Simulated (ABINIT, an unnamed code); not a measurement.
An input for ABINIT 10.8.3 (Sr2H6Ru (Fm-3m)):

```
acell 3*1.0 Angstrom
rprim 
  0.000000000000 3.800000000000 3.800000000000
  3.800000000000 0.000000000000 3.800000000000
  3.800000000000 3.800000000000 -0.000000000000
ntypat 3
znucl 38 1 44
natom 9
typat 1 1 2 2 2 2 2 2 3
xred 
  0.250000000000 0.250000000000 0.250000000000
  0.750000000000 0.750000000000 0.750000000000
  0.777000000000 0.223000000000 0.223000000000
  0.223000000000 0.777000000000 0.223000000000
  0.223000000000 0.777000000000 0.777000000000
  0.777000000000 0.223000000000 0.777000000000
  0.223000000000 0.223000000000 0.777000000000
  0.777000000000 0.777000000000 0.223000000000
  0.000000000000 0.000000000000 0.000000000000
pp_dirpath "pseudos"
pseudos "Sr.upf, H.upf, Ru.upf"
ecut 40
ngkpt 2 2 2
nshiftk 1
shiftk 0 0 0
kptopt 1
chksymbreak 0
istwfk *1
occopt 1
irdwfk 1
optdriver 4
nband 199
gwcalctyp 0
ecutsigx 40
symsigma 1
nkptgw 2
kptgw 
  0.0000000000 0.0000000000 0.0000000000
  0.5000000000 0.5000000000 0.0000000000
bdgw 
  19 23
  20 23
ecuteps 6.5
irdscr 1
ppmodel 1
indata_prefix "in"
outdata_prefix "out"
tmpdata_prefix "tmp"
```

```sh
OMP_NUM_THREADS=1 mpirun -n 4 abinit run.abi > log
```

Question: Estimate wall time and host memory on 4 MPI ranks of AMD EPYC 7571, shared host.

It took 70 s; on shared hardware allow 35 s to 2.3 min. Peak host memory was 1.8 GiB.

[Paths, hosts, dates, memory and timing lines, banners, echoed tables and standing remarks are left out of the program output.]

[Logs are printed without paths, hosts, clocks, repeated set-up lines and the standing remarks that a program may print on its own settings, such as how far it seeks lower states.]

[Runs of the session that timed out or met a known fault of the program may be left out.]

[Hosts, paths, dates, database ids (printed as entryN), source tags and the programs' standing remarks are cut or masked in the printed files.]

[G0W0 gaps are taken among the corrected bands and points alone; a level outside them can change the order at an edge.]

[Where the unnamed code stands beside ABINIT at settings called matched, ABINIT's density can come from a denser mesh and the files from another edition; pairs whose starting gaps differed by over 0.03 eV were left out, so agreement reads better than it is.]
